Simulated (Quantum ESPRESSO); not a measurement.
# Calculated records

```xyz
1
Lattice="0.000 1.983 1.983 1.983 0.000 1.983 1.983 1.983 0.000" Properties=species:S:1:pos:R:3 pbc="T T T" subject="λ and ρ(T) of Pt (Fm-3m) from pw.x, ph.x and EPW" method="DFT PBE, scalar-relativistic, plane waves, PseudoDojo 0.4.1 norm-conserving pseudopotentials" program="Quantum ESPRESSO 7.5" settings_of_one_run="cutoff 1142.9 eV, cold occupations, smearing width 0.2721 eV, n Wannier 9, projections Pt: s;p;d, frozen window top 2.5 eV over the Fermi level, coarse k mesh 8×8×8, 4×4×4 q-mesh, 12×12×12 k-mesh, fine q mesh 20×20×20, fine mesh 40×40×40, delta width 0 eV; 0 is adaptive, window 0.32 eV, temperatures (150, 200, 273, 300, 400, 500) K" cost="13 runs, 2.3 h in all on 8 MPI ranks of Arm Neoverse N1, shared host (the runs of this entry)" notes="Between 150 and 500 K the resistivity rises by a factor of 3.31, against 3.33 for a straight line through the origin; phonon scattering should fall faster than that line on cooling, so the temperature dependence is not converged. Spin–orbit coupling is left out, though Pt is heavy. The q mesh of ph.x (4×4×4), the k mesh and smearing of the ground state (12×12×12) and EPW’s coarse k mesh (8×8×8) were not varied. Only scattering by harmonic phonons counts; impurities, grain boundaries and thermal expansion are left out, and μ* is typed." wannier_functions_band_error="9 functions; 5 meV r.m.s." coupling_constant_lambda_fine_k_32x32x32_q_16x16x16_width_0p1_ev_window_0p41_ev="0.613" omega_log="8.79 meV" tc_at_mu_star_0p13_allen_dynes="1.8 K" resistivity_at_300_k_24x24x24="6.56 μΩ cm" resistivity_at_300_k_32x32x32="8.85 μΩ cm" resistivity_at_300_k_40x40x40="9.28 μΩ cm"
Pt    0.000    0.000    0.000
```

[The logs of pw.x and epw.x are selected lines.]

[Logs are printed without paths, hosts, clocks, repeated set-up lines and the standing remarks that a program may print on its own settings, such as how far it seeks lower states.]

[Hosts, paths, dates, database ids (printed as entryN), source tags and the programs' standing remarks are cut or masked in the printed files.]
